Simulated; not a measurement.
# Charge state +1 of Ti_Zr in ZrO2 (P2_1/c), part 2 of 2

One charge state (+1) of a substitutional impurity in ZrO2 (P2_1/c), run in a cell of 96 host atoms with 1 Zr taken out and 1 Ti put in.

Plane-wave PAW DFT, r2SCAN; relaxation and single points of a defect supercell at fixed charge in a uniform background.

So far: Set-up; Relaxation, r2SCAN.

### 2. Relaxation, r2SCAN (continued)

Level of this step: plane-wave PAW DFT, r2SCAN; relaxation of all atoms of a defect supercell at fixed charge in a uniform background; PAW set soft_1.

Relaxation path:

| step | energy less that of the first step (eV) | largest force component (eV/Å) |
| --- | --- | --- |
| 1 | 0.0000 | 2.0980 |
| 2 | -1.4992 | 0.6931 |
| 3 | -1.9232 | 1.7381 |
| 4 | -2.1730 | 0.5533 |
| 5 | -2.1971 | 0.5330 |
| 6 | -2.2005 | 0.3160 |
| 7 | -2.2199 | 0.0757 |
| 8 | -2.2209 | 0.0683 |
| 9 | -2.2213 | 0.0142 |

The atoms that moved most (Å, from the sites as typed, ahead of the random displacement, the mean shift of all atoms taken out):

| atom | dx | dy | dz | length |
| --- | --- | --- | --- | --- |
| O68 | -0.039 | 0.097 | -0.061 | 0.121 |
| Ti88 | -0.108 | 0.039 | -0.019 | 0.116 |
| O90 | 0.041 | -0.100 | -0.021 | 0.110 |
| O91 | -0.068 | -0.057 | 0.063 | 0.109 |
| O24 | 0.092 | 0.022 | 0.017 | 0.096 |
| O77 | 0.016 | -0.020 | 0.078 | 0.082 |
| Zr62 | -0.059 | 0.037 | -0.014 | 0.071 |
| O78 | -0.021 | -0.043 | 0.050 | 0.069 |

The largest force component ends at 0.0142 eV/Å, within the tolerance of 0.02 eV/Å. The energy fell by 2.22 eV, counted from the randomly displaced start.

Neighbours of Ti88 at the end:

| atom | distance (Å) |
| --- | --- |
| O90 | 1.866 |
| O24 | 1.906 |
| O77 | 2.018 |
| O68 | 2.109 |
| O91 | 2.119 |
| O58 | 2.350 |
| O93 | 2.359 |
| Zr1 | 3.243 |

### 3. Single point on the relaxed structure

Defect states can disperse in a cell of this size, so the energy is taken again at a 2×2×2 shifted mesh, on the relaxed structure. This run also reports how far each state near the gap is spread, and the spin density at the nuclei.

The sampling is now a 2×2×2 shifted mesh.

The input, qp1_M1.point/input.yaml:

```yaml
crystal:
  checkpoint: "../qp1_M1.relax.run"
  host: checkpoint
total_charge: 1
basis:
  ecutwfc: 500
  xc_grid: 2
hamiltonian:
  xc: r2scan
  pseudopotentials: { kind: paw, paw: { folder: soft_1 } }
kpoints:
  mp_grid: { grid: [2, 2, 2], shift: [0.5, 0.5, 0.5] }
magnetization:
  spin_polarized: true
  initial_magnetization: 1
  spin_locking: { lock_magnetization: hard }
scf:
  occupations: { method: fermi_dirac, width: 0.01 }
  max_iter: 80
output:
  forces: true
  eigenvalues: true
  charged_corrections:
    epsilon: [[5.41, 0.0, 0.17], [0.0, 5.46, 0.0], [0.17, 0.0, 5.06]]
    static_epsilon: [[24.57, 0.0, 1.56], [0.0, 22.75, 0.0], [1.56, 0.0, 17.9]]
    defect_position: [0.638072, 0.521056, 0.60488]
  eigenstates: { localisation: true }
  populations: true
  efg: {}
  band_densities: [{ bands: [v1, v1] }, { bands: [c1, c1] }]
  write_density: true
  write_potential: true
  volumetric_format: npy
checkpoint:
  read: "../qp1_M1.relax.run"
  write: "../qp1_M1.point.run"
  compress: false
  write_wavefunctions: false
  write_every: 100000
```

Command:

```
dft run input.yaml --threads 8 --pin off --max-ram 15073MiB --backend cpu --events-out ev --progress --plain --runs-dir out
```

Numbers of over 12 decimals in the logs are rounded to 6 here.

Log:

```text
[...]
crystal.checkpoint: the structure is that of <dir>, a `relax` run, at its step 9: its result, under r2scan at a charge of 1 e; 96 atoms read, 0 with a starting moment; crystal.structure_sha256 for this input is
Zr: output.efg is read without spin–orbit coupling, which moves field gradients at and beside such atoms by some per cent and up to a factor of two; PAW files take it under magnetization.noncollinear and magnetization.spin_orbit
[...]
Crystal: 96 atoms, lattice volume = 1132.759 Å³
Basis set: ecut = 500 eV, 28759 PW (Γ), exchange–correlation on 160×160×160 points (8 copies of the dense FFT grid, shifted against one another)
Bands: 480, of which v1, the nominal top of the filled ones, is band 384 counted from 1 (383 counted from 0)
Symmetry: 1 space group operations
[...]
k-points: 4 of 8 (time reversal used)
[...]
Stability of the state it starts from, as read at its close in the collinear treatment: not read, because the mixer in use, unlike msr1, does not test its closes by its own steps (another_mixer); its run was given moments
Starting moments: Σ|m| = 1 μB on 96 of 96 sites; this step starts from the density that it was given
[...]
SCF iter   9: F=-169141.741811 eV  HF=-169141.741811 eV  |F-HF|=2.62e-9  |Δ(HF+E_count)|=   1.10e-8  Δρ=3.85e-7 (↑3.64e-7 ↓3.85e-7)  dr2=4.02e-9  dr2_τ=7.85e-11  dr2_m=5.04e-11  M=1.000 μB ∫|m|=1.327 μB  ethr=3.76e-12  ⟨swp⟩=7.0  Hψ=18826  notcnv=0
SCF 1 converged in 9 iterations: F = -169141.741811 eV  dr2 = 4.02e-9
[...]
this state was not tested for a lower state beside it, because the mixer in use, unlike msr1, does not test its closes by its own steps (another_mixer; see scf.mixing.algorithm and scf.lower_state_search)
SCF converged after 9 iterations
Magnetization: 1.0000 μB (384.0000 up, 383.0000 down)
Absolute magnetization: 1.3276 μB (∫|ρ↑−ρ↓|, with the PAW one-centre terms)
[...]
Per-site moments (μB) at R_I (Å): [(-0.000122312, 0.842063), (-0.000115182, 0.845125), (-0.0034423, 0.852790), [... 93 left out ...]
Free energy (F): -169141.741811 eV
[...]
Internal energy: -169141.741424 eV  (E = F + TS)
E sigma→0 (E₀):  -169141.741618 eV
Entropy (-TS):   -0.000387 eV (-0.004 meV/atom)
Fermi energy:    9.873029 (↑ 11.580489, ↓ 9.870338) eV
[...]
--- Forces (eV/Å), atoms counted from 1 ---
  atom   1  Zr    -0.01140766    -0.00390505    -0.01042860
  atom   2  Zr    -0.01308946     0.00074937     0.00947761
  [... 21 atoms left out ...]
  atom  24  O      0.00291672    -0.00498510     0.00061492
  [... 33 atoms left out ...]
  atom  58  O     -0.00232202     0.00509489    -0.00458075
  [... 3 atoms left out ...]
  atom  62  Zr    -0.00149943     0.01177805    -0.00064425
  [... 5 atoms left out ...]
  atom  68  O      0.00057495     0.00065547     0.00087710
  [... 8 atoms left out ...]
  atom  77  O      0.00369645     0.00639601     0.00553089
  [... 10 atoms left out ...]
  atom  88  Ti     0.00181777     0.00738534     0.01496659
  [... 1 atom left out ...]
  atom  90  O      0.01179849    -0.00808467    -0.01093026
  atom  91  O      0.00140249    -0.00657115     0.01176151
  [... 1 atom left out ...]
  atom  93  O     -0.00802448    -0.00283208    -0.01506531
  [... 3 atoms left out ...]
  max |Σ_I F_I| component: 1.49e-3 eV/Å
--- PAW observables at the nuclei: V_zz in 10²¹ V/m², potentials from the cell's mean, atoms counted from 1 ---
  atom   1  Zr V_zz =    +6.177989   η = 0.1701   by run symmetry: allowed
            electrostatic potential = -5924.440646 V   contact ρ = 508398.345620 e/Å³   contact ρ_s (e/Å³): all electrons -0.005417, valence -0.005602
  [... 44 lines on atoms farther from the defect left out ...]
  atom  24  O  V_zz =    +2.608437   η = 0.3331   by run symmetry: allowed
[...]
atom  58  O  V_zz =    +1.692636   η = 0.5401   by run symmetry: allowed
[...]
atom  62  Zr V_zz =    +5.332179   η = 0.2545   by run symmetry: allowed
[...]
atom  68  O  V_zz =    +1.976533   η = 0.9990   by run symmetry: allowed
[...]
atom  77  O  V_zz =    +2.222141   η = 0.5354   by run symmetry: allowed
[...]
atom  88  Ti V_zz =    +3.228371   η = 0.1163   by run symmetry: allowed
[...]
atom  90  O  V_zz =    +2.760219   η = 0.4408   by run symmetry: allowed
[...]
atom  91  O  V_zz =    +1.927413   η = 0.7003   by run symmetry: allowed
[...]
atom  93  O  V_zz =    +1.032262   η = 0.3849   by run symmetry: allowed
[...]
F Makov-Payne    = n/a  (the rows are of the electrons' constant alone; dft place-levels tells what screens the charge)
[...]
--- Band table (eV; the first three rows and the last of 8) ---
[...]
[... further k-points left out ...]
--- Löwdin populations: 96 sites ---
  site symbol       q [e]    m [muB]
     0     Zr     10.4354    -0.0006
     1     Zr     10.4352    -0.0006
  [... 21 atoms left out ...]
    23      O      6.6847     0.0015
  [... 33 atoms left out ...]
    57      O      6.7470     0.0013
  [... 3 atoms left out ...]
    61     Zr     10.4358    -0.0121
  [... 5 atoms left out ...]
    67      O      6.7634     0.0016
  [... 8 atoms left out ...]
    76      O      6.6867     0.0009
  [... 10 atoms left out ...]
    87     Ti     10.4861    -0.0010
  [... 1 atom left out ...]
    89      O      6.6823     0.0008
    90      O      6.7585     0.0026
  [... 1 atom left out ...]
    92      O      6.7390     0.0032
  [... 3 atoms left out ...]
  spilling = 0.004097 (of n_electrons = 767.000000)
--- Band densities, each state counted as filled ---
  window                                       electrons  max residual (eV)  cut levels
  bands: [v1, v1]                    1.000000 + 1.000000             8.5e-7           0
  bands: [c1, c1]                    1.000000 + 1.000000             5.8e-5           0
```

It took 8.1 min on 8 threads of Arm Neoverse V1, shared host; peak memory 11 GiB.

In the SCF lines HF is the Harris–Foulkes energy and dr2 the Hartree energy of the density residual, in eV; the loop may stop once dr2 is under the threshold and the program's other checks hold. Hψ counts applications of the Hamiltonian.

Under r2SCAN at a 2×2×2 shifted mesh the largest force component on this structure is 0.02 eV/Å.

From eigenstates.tsv, first k-point; energies on the run's zero. The participation number counts the atoms that a state is spread over, of 96; bands count from 0.

| spin | band | energy (eV) | occupation | participation | largest share on | share |
| --- | --- | --- | --- | --- | --- | --- |
| down | 377 | 9.488 | 1.00 | 48.6 | O54 | 0.04 |
| down | 378 | 9.505 | 1.00 | 43.2 | O93 | 0.05 |
| down | 379 | 9.565 | 1.00 | 37.4 | O42 | 0.06 |
| down | 380 | 9.596 | 1.00 | 57.6 | O18 | 0.05 |
| down | 381 | 9.675 | 1.00 | 36.6 | O95 | 0.05 |
| down | 382 | 9.806 | 1.00 | 20.6 | O24 | 0.07 |
| down | 383 | 9.928 | 0.00 | 19.3 | O96 | 0.08 |
| down | 384 | 13.352 | 0.00 | 1.8 | Ti88 | 0.75 |
| down | 385 | 13.531 | 0.00 | 2.1 | Ti88 | 0.68 |
| down | 386 | 13.854 | 0.00 | 2.0 | Ti88 | 0.70 |
| down | 387 | 14.242 | 0.00 | 59.8 | Ti88 | 0.03 |
| up | 378 | 9.457 | 1.00 | 47.5 | O93 | 0.05 |
| up | 379 | 9.480 | 1.00 | 43.7 | O90 | 0.05 |
| up | 380 | 9.556 | 1.00 | 52.1 | O11 | 0.05 |
| up | 381 | 9.582 | 1.00 | 41.0 | O90 | 0.05 |
| up | 382 | 9.670 | 1.00 | 21.3 | O60 | 0.06 |
| up | 383 | 9.805 | 1.00 | 20.6 | O24 | 0.07 |
| up | 384 | 13.352 | 0.00 | 1.8 | Ti88 | 0.75 |
| up | 385 | 13.530 | 0.00 | 2.1 | Ti88 | 0.68 |
| up | 386 | 13.854 | 0.00 | 2.0 | Ti88 | 0.70 |
| up | 387 | 14.244 | 0.00 | 59.7 | Zr52 | 0.03 |
| up | 388 | 14.336 | 0.00 | 60.3 | Zr73 | 0.03 |

Under r2SCAN at the first k-point of a 2×2×2 shifted mesh, the highest filled state is spin down, spread over 21 of 96 atoms, and the lowest empty one, 0.12 eV above it, is spin down, spread over 19 of 96 atoms.

Valence electrons by atom (Löwdin), nearest atoms first, with the excess over far atoms of the same element, which can also hold differences between inequivalent host sites (the log counts sites from 0):

| atom | distance from the centre (Å) | electrons | excess |
| --- | --- | --- | --- |
| Ti88 | 0.11 | 10.486 | - |
| O90 | 1.95 | 6.682 | -0.036 |
| O24 | 1.98 | 6.685 | -0.033 |
| O68 | 2.04 | 6.763 | 0.045 |
| O91 | 2.07 | 6.759 | 0.041 |
| O77 | 2.08 | 6.687 | -0.031 |
| O58 | 2.28 | 6.747 | 0.029 |
| O93 | 2.31 | 6.739 | 0.021 |

The largest moments in the atoms' spheres: O96 0.08, O18 0.08, O59 0.07, O72 0.07, O42 0.06, O95 0.06 μB.

Contact couplings A = (2/3) μ0 ge μB gN μN ρs / (2S h), for each element's most abundant magnetic isotope:

| atom | isotope | distance from the centre (Å) | contact spin density (e/Å³) | A (MHz) |
| --- | --- | --- | --- | --- |
| O96 | 17O | 5.36 | 0.0918 | -8.2 |
| O18 | 17O | 5.46 | 0.0905 | -8.1 |
| O59 | 17O | 5.23 | 0.0752 | -6.8 |
| O72 | 17O | 3.65 | 0.0744 | -6.7 |
| O42 | 17O | 4.29 | 0.0739 | -6.6 |
| O95 | 17O | 5.03 | 0.0715 | -6.4 |
| O83 | 17O | 5.87 | 0.0713 | -6.4 |
| O5 | 17O | 6.61 | 0.0704 | -6.3 |
| O29 | 17O | 4.82 | 0.0679 | -6.1 |
| O17 | 17O | 6.65 | 0.0660 | -5.9 |

Spin density in the ab plane at fractional z = 0.605, through the centre, with atoms of Zr and O and Ti within 0.45 Å of it.

Ten even steps from '_' (0.00 e/Å³) to '@' (0.12 e/Å³), each cell a mean:
```
..__________________________________________________..--==
..__________________________________________________..%%@@
..____________________________________________________..::
__________________________________________________________
__________________________________________________________
__________________________________________________________
__________________________________________________________
....______________________________________________________
__________________________________________________________
__________________________________________________________
__________________________________________________________
__________________________________________________________
______________________________________________________::--
..__________________________________________________..**%%
..____________________________________________________..::
__________________________________________________________
__________________________________________________________
__________________________________________________________
__..______________________________________________________
....______________________________________________________
__________________________________________________________
__________________________________________________________
__________________________________________________________
__________________________________________________________
```
Columns run along a (10.3 Å), rows up along b (10.5 Å). Atoms in or near the plane, at fractional coordinates: Zr at (0.36, 0.27), Zr at (0.14, 0.02), O at (0.47, 0.42), Zr at (0.36, 0.77), Zr at (0.14, 0.52), O at (0.47, 0.91), Zr at (0.86, 0.27), Zr at (0.64, 0.02), O at (0.97, 0.41), Zr at (0.86, 0.77), Ti at (0.63, 0.52), O at (0.97, 0.91).

Valence density in the ab plane at fractional z = 0.605, through the centre, with atoms of Zr and O and Ti within 0.45 Å of it. It is the smooth field of the valence electrons, not physical close to the nuclei.

Ten steps, logarithmic in the rise over the least value, from '_' (0 e/Å³) to '@' (10 e/Å³), each cell a mean:
```
++==++####**==..______::==++++====**####++--..____..--++**
##++----==--::....__..--**%%%%**==--====::....__..::++##%%
**==::......::::....::--**####++--........::......::==##%%
==::..____....::--==++++==++==--..______..::::--========++
..__________..::==**####++--::..__________..--**####**--::
....__________::++######++--....__________..==**####**==..
----::..______..==******==::----::..______..--++****++----
++==--::____..::--------::--==++==--..__....::--==--::::--
====--::::..::::----::....::==++==--::....::----::....::--
::--==++**++--::::::..____..::--==++**++--::----::..__..::
..--**##%%##++::....______....::++%%@@%%++::......______..
::==**%%####++::________..::----**@@@@@@**::________..::::
++==++####**==..______::==****++++**##**==..______..--++++
##++----==--::....__..--**%%%%**==----::......____::==##%%
**==::........::....::--++####**--..............::--==####
==::..____....::--==++========--..______..::::==++++====++
..__________..::==**####++--::..__________..==**####**--::
....__________::++######++--......________..==**####**--..
----::..______..--++****==--------..______..--++****++----
++==--::____..::::------::--==++==::..__....::------::::==
====--::::..::::--::::....::======--::::..::----::....::--
----==++**++--::::::..____..::----++**++==::::::....__..::
..--**######++::....________..::++######**--::..________..
::==**%%####++::________..::::--++####%%##==..______..::::
```
Columns run along a (10.3 Å), rows up along b (10.5 Å). Atoms in or near the plane, at fractional coordinates: Zr at (0.36, 0.27), Zr at (0.14, 0.02), O at (0.47, 0.42), Zr at (0.36, 0.77), Zr at (0.14, 0.52), O at (0.47, 0.91), Zr at (0.86, 0.27), Zr at (0.64, 0.02), O at (0.97, 0.41), Zr at (0.86, 0.77), Ti at (0.63, 0.52), O at (0.97, 0.91).

Electrostatic potential energy in the ab plane at fractional z = 0.605, through the centre, with atoms of Zr and O and Ti within 0.45 Å of it. With pseudopotentials it is smooth inside the atoms' cores, unlike the true potential.

Values in eV, 13 rows by 16 columns, each cell a mean:
```
 -1 -12 -25  -5  11  14  12  -9  -1 -12 -25  -5  11  14  12 -10
  3  13  12  13  10   3   2 -12   3  13  12  13  10   4   3 -12
 16  16  16  12  -5 -36 -30   4  15  16  16  12  -6 -35 -26   6
 13  16  15  12  -1 -27 -21   6  13  16  15  12  -3 -28 -20   7
  8   9   6  10  11   9  11  13   5   8   8  12  11   9  11  14
  8 -23 -37 -15  11  15  16  16   7 -20 -26  -3  13  16  16  16
  4 -29 -42 -21   9  15  16   7   2 -23 -29  -6  13  16  16   9
 -6   6  -1   7  12  11   8 -21 -10   8   6  12  13  11   7 -21
 13  16  15  13   4 -17 -13   3  13  16  16  13   0 -21 -12   3
 15  16  15  12  -7 -39 -34   2  15  16  16  11 -11 -41 -30   5
  8  14  13  12   8  -4  -1  11   7  13  13  12   7  -4   2  11
 10  -4 -15   1  12  14  15  15  10  -4 -14   1  12  14  15  15
  5 -35 -44 -25   9  15  16  15   5 -35 -44 -25   9  15  16  15
```
Columns run along a (10.3 Å; values clipped at the 3rd and 97th percentile), rows up along b (10.5 Å). Atoms in or near the plane, at fractional coordinates: Zr at (0.36, 0.27), Zr at (0.14, 0.02), O at (0.47, 0.42), Zr at (0.36, 0.77), Zr at (0.14, 0.52), O at (0.47, 0.91), Zr at (0.86, 0.27), Zr at (0.64, 0.02), O at (0.97, 0.41), Zr at (0.86, 0.77), Ti at (0.63, 0.52), O at (0.97, 0.91).

From the caveats of place-levels on the r2SCAN run of this state at a 2×2×2 shifted mesh, each cut to its opening words:

- charge +1 (1 μB): it parts from the run at its places by a charge that spreads by about 4.5 Å along one vector (1.8 Å or more is wide), by its potential at epsilon [[5.41, 0, [...]
- charge +1 (1 μB): a band-filling correction moves a carrier to the host's band edge, which changes its energy by -0.015 eV
- charge +1 (1 μB): the far atoms show a dipole or second moment of the defect's charge, for which the correction takes or leaves out 0.08 eV: further moments aren't read, and the [...]
- charge +1 (1 μB): its displacements don't fall off away from the defect: farther atoms stand 0.021 Å off the host's places
- charge +1 (1 μB): flagged: stability check not made

### 4. Results

| Item | Value |
| --- | --- |
| charge | +1 |
| total moment | 1.00 μB, locked in the input |
| energy gained in the first finished relaxation of this state as set up | 2.22 eV, from the randomly displaced start |
| largest displacement from the ideal sites | 0.12 Å |
| neighbours of Ti88 | O 1.87, O 1.91, O 2.02, O 2.11, O 2.12, O 2.35, O 2.36 Å |
| move of Ti88 off its site | 0.12 Å |
| highest filled state at the first k-point | spin down, spread over 21 of 96 atoms |
| lowest empty state at the first k-point | 0.12 eV above it, spin down, spread over 19 of 96 atoms |
| largest moment in an atom's sphere | 0.08 μB on O96; 1 other comes within a tenth of that |

What this shows: At charge +1 the cell relaxes by 2.22 eV from its start (a figure that depends in part on that start) in its first finished relaxation; after the last one (r2SCAN) atoms stand up to 0.12 Å from the ideal sites; at the first k-point the highest filled state is spread over 21 of 96 atoms and the lowest empty one lies 0.12 eV above it. place-levels (r2SCAN) holds charge +1 at 1 μB, and puts (+1/0) at -0.04 eV (with band filling) above the valence top, with a gap of 4.16 eV. The energy fell by 2.221 eV from the randomly displaced start; against the sites as typed, O68 ends farthest off, by 0.12 Å, once the mean shift is taken out. Against a neutral run at the same places, place-levels reads the difference in charge as wide (4.48 Å where it is widest against the cell, wide from 1.81 Å); the carrier so read can be that of either run. Under r2SCAN at a 2×2×2 shifted mesh, the place-levels run that reads this state adds a band-filling term of -0.02 eV, which it does where it finds carriers beyond a band edge of the host. Under r2SCAN the spin or a carrier reads as spread out; as far as it is, those hyperfine couplings shrink as the cell grows and aren't those of a centre alone. What this leaves open: r2SCAN makes the gap too small and tends to spread out bound carriers.

[Logs are printed without paths, hosts, clocks, repeated set-up lines and the standing remarks that a program may print on its own settings, such as how far it seeks lower states.]

[Hosts, paths, dates, database ids (printed as entryN), source tags and the programs' standing remarks are cut or masked in the printed files.]

[A defect's name tells the site on which it was built; relaxed atoms can leave that site.]

[For some hosts the program warned that the k-mesh of the response run may be too coarse for force constants and the static dielectric constant; such warnings are not shown here.]
